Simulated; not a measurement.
# ZnS (F-43m): S_i (6-fold void), q = 0

Wanted: the geometry of S_i (6-fold void) at charge 0 in ZnS (F-43m), and the states that it brings. We take a cell of 54 host atoms with 1 S put in.

Main program and level: unnamed code; plane-wave PAW DFT, r2SCAN; relaxation and single points of a defect supercell.

**1. Starting point**

The cell holds 55 atoms: 27 Zn and 28 S. Cell: a = 11.435 Å, b = 11.435 Å, c = 11.435 Å, α = 60.0°, β = 60.0°, γ = 60.0°. It derives from ZnS (space group F-43m). Nearest the centre at fractional (0.125, 0.292, 0.792): S55 at 0.00 Å, Zn7 at 2.23 Å, S6 at 2.23 Å, Zn29 at 2.23 Å, S42 at 2.23 Å, S4 at 2.23 Å, Zn11 at 2.23 Å, S48 at 3.50 Å.

Structure file:

```xyz
55
Lattice="0.0000 8.0855 8.0855 8.0855 0.0000 8.0855 8.0855 8.0855 0.0000" Properties=species:S:1:pos:R:3 pbc="T T T"
Zn    0.0000    0.0000    0.0000
S     4.0427    4.0427    4.0427
Zn    2.6952    2.6952    0.0000
S     6.7379    6.7379    4.0427
Zn    5.3903    5.3903    0.0000
S     9.4331    9.4331    4.0427
Zn    2.6952    0.0000    2.6952
S     6.7379    4.0427    6.7379
Zn    5.3903    2.6952    2.6952
S     9.4331    6.7379    6.7379
Zn    8.0855    5.3903    2.6952
S    12.1282    9.4331    6.7379
Zn    5.3903    0.0000    5.3903
S     9.4331    4.0427    9.4331
Zn    8.0855    2.6952    5.3903
S    12.1282    6.7379    9.4331
Zn   10.7806    5.3903    5.3903
S    14.8234    9.4331    9.4331
Zn    0.0000    2.6952    2.6952
S     4.0427    6.7379    6.7379
Zn    2.6952    5.3903    2.6952
S     6.7379    9.4331    6.7379
Zn    5.3903    8.0855    2.6952
S     9.4331   12.1282    6.7379
Zn    2.6952    2.6952    5.3903
S     6.7379    6.7379    9.4331
Zn    5.3903    5.3903    5.3903
S     9.4331    9.4331    9.4331
Zn    8.0855    8.0855    5.3903
S    12.1282   12.1282    9.4331
Zn    5.3903    2.6952    8.0855
S     9.4331    6.7379   12.1282
Zn    8.0855    5.3903    8.0855
S    12.1282    9.4331   12.1282
Zn   10.7806    8.0855    8.0855
S    14.8234   12.1282   12.1282
Zn    0.0000    5.3903    5.3903
S     4.0427    9.4331    9.4331
Zn    2.6952    8.0855    5.3903
S     6.7379   12.1282    9.4331
Zn    5.3903   10.7806    5.3903
S     9.4331   14.8234    9.4331
Zn    2.6952    5.3903    8.0855
S     6.7379    9.4331   12.1282
Zn    5.3903    8.0855    8.0855
S     9.4331   12.1282   12.1282
Zn    8.0855   10.7806    8.0855
S    12.1282   14.8234   12.1282
Zn    5.3903    5.3903   10.7806
S     9.4331    9.4331   14.8234
Zn    8.0855    8.0855   10.7806
S    12.1282   12.1282   14.8234
Zn   10.7806   10.7806   10.7806
S    14.8234   14.8234   14.8234
S     8.7593    7.4117    3.3690
```

Screening for the image-charge correction: ε∞ = 6.09, ε0 = 9.21, computed on the host (DFPT, PBEsol, on the r2SCAN cell), and a cell off the functional's own equilibrium shifts the ionic part.

The cell's shortest repeat is 11.4 Å.

**2. Relaxation, r2SCAN**

Random displacements of about 0.05 Å break the site symmetry at the start, so that the relaxation can reach a distorted minimum if there is one. Forces are taken at one point at (¼, ¼, ¼).

q0.relax/input.yaml reads:

```yaml
crystal:
  lattice:
    - [0.0, 2.69516123, 2.69516123]
    - [2.69516123, 0.0, 2.69516123]
    - [2.69516123, 2.69516123, 0.0]
  atoms:
    - { symbol: Zn, position: [0.0, 0.0, 0.0] }
    - { symbol: S, position: [0.75, 0.75, 0.75] }
  supercell: [3, 3, 3]
  defects:
    - { interstitial: { symbol: S, position: [0.125, 0.291667, 0.791667] } }
basis:
  ecutwfc: 500
  xc_grid: 2
hamiltonian:
  xc: r2scan
  pseudopotentials: { kind: paw, paw: { folder: soft_1 } }
kpoints:
  mp_grid: { grid: [1, 1, 1], shift: [0.25, 0.25, 0.25] }
scf:
  occupations: { method: fixed }
  max_iter: 60
output:
  forces: true
  charged_corrections: { epsilon: 6.09, static_epsilon: 9.21 }
relax:
  f_tol: 0.02
  max_steps: 80
  random_displacement: { amplitude: 0.05, seed: 4810 }
checkpoint:
  write: "../q0.relax.run"
  compress: false
  write_wavefunctions: true
  write_every: 100000
```

On the command line:

```console
$ dft run input.yaml --threads 8 --pin off --max-ram 15073MiB --backend cpu --events-out ev --progress --plain --runs-dir out
```

Numbers of over 12 decimals in the logs are rounded to 6 here.

The log of the run:

```text
[... repeated set-up lines and file paths are left out, and long positions are rounded to six places ...]
Engine: dft, aarch64-unknown-linux-gnu
Pseudopotentials: kind: paw
Pseudopotential: Zn, paw, valence charge 12, recommended cutoff 500 eV (meta_gga), soft_1/Zn.paw
Pseudopotential: S, paw, valence charge 6, recommended cutoff 500 eV (meta_gga), soft_1/S.paw
Functional definition: r2SCAN
  parameter k0 = 0.174
  parameter k1 = 0.065
  parameter a1 = 4.9479
  exchange = r2scan_x(k0 = k0, k1 = k1, a1 = a1)
  correlation = r2scan_c
Crystal: 55 atoms, lattice volume = 1057.178 Å³
Basis set: ecut = 500 eV, 26813 PW (Γ), exchange–correlation on 180×180×180 points (8 copies of the dense FFT grid, shifted against one another)
Bands: 301, of which v1, the nominal top of the filled ones, is band 246 counted from 1 (245 counted from 0)
Symmetry: 1 space group operations
k-points: 1
Non-local potential: Zn, projectors of the file, l = 0: 2, l = 1: 2, l = 2: 3, l = 3: 1
Non-local potential: S, projectors of the file, l = 0: 2, l = 1: 2, l = 2: 1
PAW form: soft (Blöchl's): semilocal exchange-correlation on the pseudo side does not see the compensation charge
PAW frozen core: Zn, regenerated for the run's functional (the file was generated under x = pbe(κ = 0.804, μ = 0.219515), c = pbe(β = 0.066725))
PAW frozen core: S, regenerated for the run's functional (the file was generated under x = pbe(κ = 0.804, μ = 0.219515), c = pbe(β = 0.066725))
PAW one-centre angular grid: Zn, 590 points (default); XC on 160 Gauss nodes
PAW one-centre angular grid: S, 302 points (default); XC on 160 Gauss nodes
Initial density: superposition of atomic densities (chi_scale 0.1, normalization cell, long waves kept (reshape's long-wave potential 0.16 eV rms))
Initial wavefunctions: pseudopotential atomic-orbital guess
Functional: x = r2scan, c = r2scan; τ floored in thin density (d = 2e-4 eV/Å³)
SCF iter   1: F=—  HF=-115200.575025 eV  |F-HF|=—  |Δ(HF+E_count)|=         —  Δρ=5.44e-2  dr2=1.92e1  dr2_τ=4.41e-1  ethr=3.10e-3  ⟨swp⟩=5.0  Hψ=1099  notcnv=0  defer=53
preconditioner: auto → Resta (q_TF=auto, 2.402 Å⁻¹)  ε∞=5.5  [insulator: Δε(μ)=0.396 eV  Ē_g=11.953 eV  n_scr=258 (ndim 8)  ℏωp=25.3 eV  f_vac=0.000  ε∞_Penn≈5.5]
SCF iter   2: F=—  HF=-115198.466056 eV  |F-HF|=—  |Δ(HF+E_count)|=    2.11e0  Δρ=1.90e-2  dr2=3.30e0  dr2_τ=5.49e-2  ethr=3.10e-3  ⟨swp⟩=3.0  Hψ=548  notcnv=0  defer=53
SCF iter   3: F=—  HF=-115198.578726 eV  |F-HF|=—  |Δ(HF+E_count)|=   1.13e-1  Δρ=1.34e-2  dr2=1.27e0  dr2_τ=1.38e-2  ethr=6.72e-4  ⟨swp⟩=3.0  Hψ=470  notcnv=0  defer=53
SCF iter   4: F=—  HF=-115198.494704 eV  |F-HF|=—  |Δ(HF+E_count)|=   8.40e-2  Δρ=3.99e-3  dr2=1.12e-1  dr2_τ=2.06e-3  ethr=2.59e-4  ⟨swp⟩=2.0  Hψ=549  notcnv=0  defer=53
SCF iter   5: F=—  HF=-115198.519094 eV  |F-HF|=—  |Δ(HF+E_count)|=   2.44e-2  Δρ=1.00e-3  dr2=1.27e-2  dr2_τ=8.07e-4  ethr=2.28e-5  ⟨swp⟩=3.0  Hψ=471  notcnv=0  defer=53
SCF iter   6: F=—  HF=-115198.519932 eV  |F-HF|=—  |Δ(HF+E_count)|=   8.38e-4  Δρ=7.34e-4  dr2=3.14e-3  dr2_τ=4.36e-5  ethr=2.59e-6  ⟨swp⟩=3.0  Hψ=499  notcnv=0  defer=53
SCF iter   7: F=—  HF=-115198.519633 eV  |F-HF|=—  |Δ(HF+E_count)|=   2.99e-4  Δρ=2.58e-4  dr2=5.50e-4  dr2_τ=7.63e-6  ethr=6.39e-7  ⟨swp⟩=2.0  Hψ=521  notcnv=0  defer=53
SCF iter   8: F=—  HF=-115198.519916 eV  |F-HF|=—  |Δ(HF+E_count)|=   2.82e-4  Δρ=9.71e-5  dr2=5.70e-5  dr2_τ=4.00e-6  ethr=1.12e-7  ⟨swp⟩=3.0  Hψ=471  notcnv=0  defer=53
SCF iter   9: F=—  HF=-115198.519936 eV  |F-HF|=—  |Δ(HF+E_count)|=   2.07e-5  Δρ=5.90e-5  dr2=1.88e-5  dr2_τ=1.86e-7  ethr=2.03e-9  ⟨swp⟩=6.0  Hψ=1505  notcnv=0
SCF iter  10: F=-115198.519934 eV  HF=-115198.519937 eV  |F-HF|=2.83e-6  |Δ(HF+E_count)|=   3.41e-7  Δρ=2.50e-5  dr2=4.22e-6  dr2_τ=9.31e-8  ethr=2.03e-9  ⟨swp⟩=6.0  Hψ=1265  notcnv=0
SCF 1 converged in 10 iterations: F = -115198.519934 eV  dr2 = 4.22e-6
  greatest PAW one-centre occupation: 0.984 electrons in one spin orbital (limit 2), on the Zn atom at site 10 (counted from 0), in its partial waves of l = 2
relax step   1: F+E_penalty+E_count = -115198.51993389 eV  Δ(F+E_penalty+E_count) = +0.000e0 eV  max|allowed force component| = 5.041e0 eV/Å  Δτ_max = 0.0000 Å  (10 SCF iters, dr2 threshold 1.00e-5 eV, accepted)
[... the SCF cycles and remarks between the steps are left out from here to the last step ...]
relax step   2: F+E_penalty+E_count = -115201.29207930 eV  Δ(F+E_penalty+E_count) = -2.772e0 eV  max|allowed force component| = 2.700e0 eV/Å  Δτ_max = 0.1782 Å  (6 SCF iters, dr2 threshold 1.00e-4 eV, accepted)
relax step   3: F+E_penalty+E_count = -115202.74173778 eV  Δ(F+E_penalty+E_count) = -1.450e0 eV  max|allowed force component| = 1.270e0 eV/Å  Δτ_max = 0.1947 Å  (6 SCF iters, dr2 threshold 1.00e-4 eV, accepted)
relax step   4: F+E_penalty+E_count = -115203.37774511 eV  Δ(F+E_penalty+E_count) = -6.360e-1 eV  max|allowed force component| = 1.143e0 eV/Å  Δτ_max = 0.2000 Å  (6 SCF iters, dr2 threshold 1.00e-4 eV, accepted)
relax step   5: F+E_penalty+E_count = -115203.77237141 eV  Δ(F+E_penalty+E_count) = -3.946e-1 eV  max|allowed force component| = 7.830e-1 eV/Å  Δτ_max = 0.1998 Å  (6 SCF iters, dr2 threshold 1.00e-4 eV, accepted)
relax step   6: F+E_penalty+E_count = -115203.96375504 eV  Δ(F+E_penalty+E_count) = -1.914e-1 eV  max|allowed force component| = 2.164e-1 eV/Å  Δτ_max = 0.2000 Å  (6 SCF iters, dr2 threshold 1.00e-4 eV, accepted)
relax step   7: F+E_penalty+E_count = -115204.02282392 eV  Δ(F+E_penalty+E_count) = -5.907e-2 eV  max|allowed force component| = 1.404e-1 eV/Å  Δτ_max = 0.2000 Å  (7 SCF iters, dr2 threshold 3.58e-6 eV, accepted)
relax step   8: F+E_penalty+E_count = -115204.07350580 eV  Δ(F+E_penalty+E_count) = -5.068e-2 eV  max|allowed force component| = 2.386e-1 eV/Å  Δτ_max = 0.2000 Å  (9 SCF iters, dr2 threshold 1.51e-6 eV, accepted)
relax step   9: F+E_penalty+E_count = -115204.07902980 eV  Δ(F+E_penalty+E_count) = -5.524e-3 eV  max|allowed force component| = 2.315e-1 eV/Å  Δτ_max = 0.1398 Å  (6 SCF iters, dr2 threshold 2.40e-5 eV, accepted)
relax step  10: F+E_penalty+E_count = -115204.10043041 eV  Δ(F+E_penalty+E_count) = -2.140e-2 eV  max|allowed force component| = 4.411e-2 eV/Å  Δτ_max = 0.1105 Å  (6 SCF iters, dr2 threshold 5.05e-5 eV, accepted)
relax step  11: F+E_penalty+E_count = -115204.10043208 eV  Δ(F+E_penalty+E_count) = -1.667e-6 eV  max|allowed force component| = 4.381e-2 eV/Å  Δτ_max = 0.0000 Å  (4 SCF iters, accepted)
relax step  12: F+E_penalty+E_count = -115204.10229779 eV  Δ(F+E_penalty+E_count) = -1.866e-3 eV  max|allowed force component| = 3.347e-2 eV/Å  Δτ_max = 0.0304 Å  (8 SCF iters, accepted)
relax step  13: F+E_penalty+E_count = -115204.10347508 eV  Δ(F+E_penalty+E_count) = -1.177e-3 eV  max|allowed force component| = 3.509e-2 eV/Å  Δτ_max = 0.0387 Å  (7 SCF iters, dr2 threshold 6.54e-7 eV, accepted)
relax step  14: F+E_penalty+E_count = -115204.07067227 eV  Δ(F+E_penalty+E_count) = +3.280e-2 eV  max|allowed force component| = 6.446e-1 eV/Å  Δτ_max = 0.1908 Å  (9 SCF iters, dr2 threshold 7.19e-7 eV, rejected (line search))
relax step  15: F+E_penalty+E_count = -115204.08243781 eV  Δ(F+E_penalty+E_count) = +2.104e-2 eV  max|allowed force component| = 2.289e-1 eV/Å  Δτ_max = 0.0943 Å  (10 SCF iters, rejected (line search))
relax step  16: F+E_penalty+E_count = -115204.10715130 eV  Δ(F+E_penalty+E_count) = -3.676e-3 eV  max|allowed force component| = 2.191e-2 eV/Å  Δτ_max = 0.0472 Å  (9 SCF iters, accepted)
relax step  17: F+E_penalty+E_count = -115204.10599826 eV  Δ(F+E_penalty+E_count) = +1.153e-3 eV  max|allowed force component| = 2.480e-1 eV/Å  Δτ_max = 0.0975 Å  (9 SCF iters, rejected (line search))
relax step  18: F+E_penalty+E_count = -115204.11063915 eV  Δ(F+E_penalty+E_count) = -3.488e-3 eV  max|allowed force component| = 3.083e-2 eV/Å  Δτ_max = 0.0488 Å  (9 SCF iters, accepted)
relax step  19: F+E_penalty+E_count = -115204.11223637 eV  Δ(F+E_penalty+E_count) = -1.597e-3 eV  max|allowed force component| = 1.230e-1 eV/Å  Δτ_max = 0.0482 Å  (8 SCF iters, accepted)
relax step  20: F+E_penalty+E_count = -115204.11343138 eV  Δ(F+E_penalty+E_count) = -1.195e-3 eV  max|allowed force component| = 1.564e-2 eV/Å  Δτ_max = 0.0153 Å  (5 SCF iters, dr2 threshold 1.51e-5 eV, accepted)
iter 1 solved again at ethr=6.56e-10 eV; its pass at ethr=3.10e-3 eV (dr2=3.23e-6 eV) is discarded
SCF iter   1: F=—  HF=-115204.113431 eV  |F-HF|=—  |Δ(HF+E_count)|=         —  Δρ=1.54e-5  dr2=3.23e-6  dr2_τ=4.41e-8  ethr=6.56e-10  ⟨swp⟩=1.0  Hψ=760  notcnv=0  defer=53
SCF iter   2: F=—  HF=-115204.113432 eV  |F-HF|=—  |Δ(HF+E_count)|=   3.72e-7  Δρ=9.82e-6  dr2=1.42e-6  dr2_τ=1.47e-8  ethr=6.56e-10  ⟨swp⟩=1.0  Hψ=253  notcnv=0  defer=53
SCF iter   3: F=-115204.113432 eV  HF=-115204.113432 eV  |F-HF|=3.43e-8  |Δ(HF+E_count)|=   5.40e-7  Δρ=2.43e-6  dr2=5.22e-8  dr2_τ=9.92e-10  ethr=2.03e-11  ⟨swp⟩=4.0  Hψ=1451  notcnv=0
SCF 21 converged in 3 iterations: F = -115204.113432 eV  dr2 = 5.22e-8
relax step  21: F+E_penalty+E_count = -115204.11343207 eV  Δ(F+E_penalty+E_count) = -6.875e-7 eV  max|allowed force component| = 1.571e-2 eV/Å  Δτ_max = 0.0000 Å  (3 SCF iters, accepted)
NSCF: frozen V_eff on 1 k-points
the band table was solved once a step of the walk had ended and its energy, with any forces and stress, was formed, with the checks that follow a solve (1326 applications of the Hamiltonian). They found nothing against the state; [...]
iter 1 solved again at ethr=1.07e-11 eV; its pass at ethr=3.10e-3 eV (dr2=5.24e-8 eV) is discarded
SCF iter   1: F=—  HF=-115204.113432 eV  |F-HF|=—  |Δ(HF+E_count)|=         —  Δρ=2.43e-6  dr2=5.22e-8  dr2_τ=9.94e-10  ethr=1.07e-11  ⟨swp⟩=1.0  Hψ=839  notcnv=0
SCF iter   2: F=-115204.113432 eV  HF=-115204.113432 eV  |F-HF|=2.50e-9  |Δ(HF+E_count)|=   6.55e-9  Δρ=1.23e-6  dr2=1.75e-8  dr2_τ=2.32e-10  ethr=1.06e-11  ⟨swp⟩=4.0  Hψ=1016  notcnv=0
SCF 22 converged in 2 iterations: F = -115204.113432 eV  dr2 = 1.75e-8
NSCF: frozen V_eff on 1 k-points
the band table was solved once a step of the walk had ended and its energy, with any forces and stress, was formed, with the checks that follow a solve (912 applications of the Hamiltonian). They found nothing against the state; [...]
SCF converged after 2 iterations
Free energy (F): -115204.113432 eV
Harris-Foulkes:  -115204.113432 eV  (|F-HF|=2.50e-9)
Internal energy: -115204.113432 eV  (E = F + TS)
E sigma→0 (E₀):  -115204.113432 eV
Fermi energy:    6.197354 eV
--- Per-component energies (eV) ---
  E_band       = 46.710344
  E_kinetic    = 6929.843411
  E_local      = -61226.850500  (includes V_loc(G=0)·N_el)
  E_nonlocal   = 23277.590935
  E_hartree    = 23417.832374
  E_xc         = -4248.073876
  E_vxc        = -3892.215989  (∫ρ·V_xc dr)
  E_paw        = -69019.331231  (= ΣΔE_a)
  E_vpaw       = -12065.858981  (= ΣTr[D̂ρ^β])
  E_aug_tail   = 0.001903  (compensation charges beyond the density's cutoff)
  E_vtau       = 188.530144  (kinetic-family band-sum trace: ∫τ·v_τ [+ j·A + Jᵃ·Aᵃ] dr)
  E_ewald      = -34327.122325
  E_core_change = -8.004123  (= ΣΔE_core)
  E_smearing   = -0.000000  (= −TS)
  E_closure    = -0.000000  (closes the sum)
  Σ components = -115204.113432   (vs F -115204.113432, Δ=0.00e0)
--- Forces (eV/Å), atoms counted from 1 ---
  atom   1  Zn     0.00449381     0.00459576    -0.00197481
  atom   2  S      0.00294121     0.00283332    -0.00040776
  [... 1 atom left out ...]
  atom   4  S     -0.01044505     0.00494293     0.00968661
  [... 1 atom left out ...]
  atom   6  S      0.00403219    -0.00164129    -0.00180221
  atom   7  Zn    -0.00604451     0.00324521    -0.00054802
  [... 2 atoms left out ...]
  atom  10  S     -0.00035688     0.00072137     0.00193253
  atom  11  Zn     0.00161080    -0.00527274     0.00074507
  [... 5 atoms left out ...]
  atom  17  Zn    -0.00022899    -0.00124910    -0.00388686
  [... 11 atoms left out ...]
  atom  29  Zn    -0.00397390    -0.00277600    -0.00107879
  [... 12 atoms left out ...]
  atom  42  S      0.00971024     0.00238663    -0.00024867
  [... 5 atoms left out ...]
  atom  48  S      0.00168100    -0.00335300     0.00585307
  [... 6 atoms left out ...]
  atom  55  S     -0.00214313    -0.01533651    -0.00118841
  max |Σ_I F_I| component: 8.44e-4 eV/Å
--- Band table (eV) ---
  k-point 0: bands = ["-9.0816", "-7.8688", "-7.5156", "-7.3753", [... 293 left out ...] "12.9957", "13.0436", "13.0872", "13.1021"]
--- Relaxed structure (21 steps of the walk, 18 accepted, 0 SCFs on fresh bases) ---
  F+E_penalty+E_count = -115204.11343207 eV   max|allowed force component| = 1.571e-2 eV/Å
  atoms:
    - { symbol: Zn, position: [0.024028, -0.021086, -0.010993] }
    - { symbol: S, position: [0.252453, 0.251414, 0.248592] }
    [... 1 atom left out ...]
    - { symbol: S, position: [0.262068, 0.247363, 0.573846] }
    [... 1 atom left out ...]
    - { symbol: S, position: [0.246573, 0.250843, 0.921869] }
    - { symbol: Zn, position: [-0.005222, 0.341855, 0.019192] }
    [... 2 atoms left out ...]
    - { symbol: S, position: [0.252621, 0.581982, 0.582190] }
    - { symbol: Zn, position: [0.009411, 0.347842, 0.627500] }
    [... 5 atoms left out ...]
    - { symbol: Zn, position: [0.003881, 0.665820, 0.664247] }
    [... 11 atoms left out ...]
    - { symbol: Zn, position: [0.329564, 0.331566, 0.670751] }
    [... 12 atoms left out ...]
    - { symbol: S, position: [0.848059, 0.249614, 1.023006] }
    [... 5 atoms left out ...]
    - { symbol: S, position: [0.917738, 0.586716, 0.914218] }
    [... 6 atoms left out ...]
    - { symbol: S, position: [0.027392, 0.214308, 0.845440] }
```

The job ended after 6.1 min (8 threads of Arm Neoverse V1, shared host; peak memory 3 GiB; 45 min of CPU time).

Step by step:

```csv
step,energy less that of the first step (eV),largest force component (eV/Å)
1,0.0000,5.0413
2,-2.7721,2.7003
3,-4.2218,1.2701
4,-4.8578,1.1428
5,-5.2524,0.7830
6,-5.4438,0.2164
7,-5.5029,0.1404
8,-5.5536,0.2386
9,-5.5591,0.2315
10,-5.5805,0.0441
11,-5.5805,0.0438
12,-5.5824,0.0335
13,-5.5835,0.0351
14,-5.5507,0.6446
15,-5.5625,0.2289
16,-5.5872,0.0219
17,-5.5861,0.2480
18,-5.5907,0.0308
19,-5.5923,0.1230
20,-5.5935,0.0156
21,-5.5935,0.0157
```

Relaxation steps 14, 15, 17 were tried and not accepted.

The atoms that moved most (Å, from the sites as typed, ahead of the random displacement, the mean shift of all atoms taken out):

```csv
atom,dx,dy,dz,length
S55,-0.193,-0.353,-1.405,1.461
S42,0.855,0.307,-0.548,1.060
Zn11,-0.201,-0.239,0.203,0.373
Zn43,0.171,-0.253,-0.136,0.334
Zn1,-0.261,0.107,0.034,0.285
Zn7,0.222,0.115,0.037,0.253
S18,-0.140,0.134,0.083,0.211
S38,0.119,0.143,-0.001,0.186
```

The largest force component ends at 0.0157 eV/Å, within the tolerance of 0.02 eV/Å. The energy fell by 5.59 eV, counted from the randomly displaced start.

Neighbours of S55 at the end:

```csv
atom,distance (Å)
S42,2.078
Zn11,2.231
Zn1,2.359
Zn7,2.798
S4,2.915
S18,3.232
S6,3.290
Zn23,3.506
```

[end of part 1 of 2]

[Logs are printed without paths, hosts, clocks, repeated set-up lines and the standing remarks that a program may print on its own settings, such as how far it seeks lower states.]

[Hosts, paths, dates, database ids (printed as entryN), source tags and the programs' standing remarks are cut or masked in the printed files.]

[A defect's name tells the site on which it was built; relaxed atoms can leave that site.]

[For some hosts the program warned that the k-mesh of the response run may be too coarse for force constants and the static dielectric constant; such warnings are not shown here.]
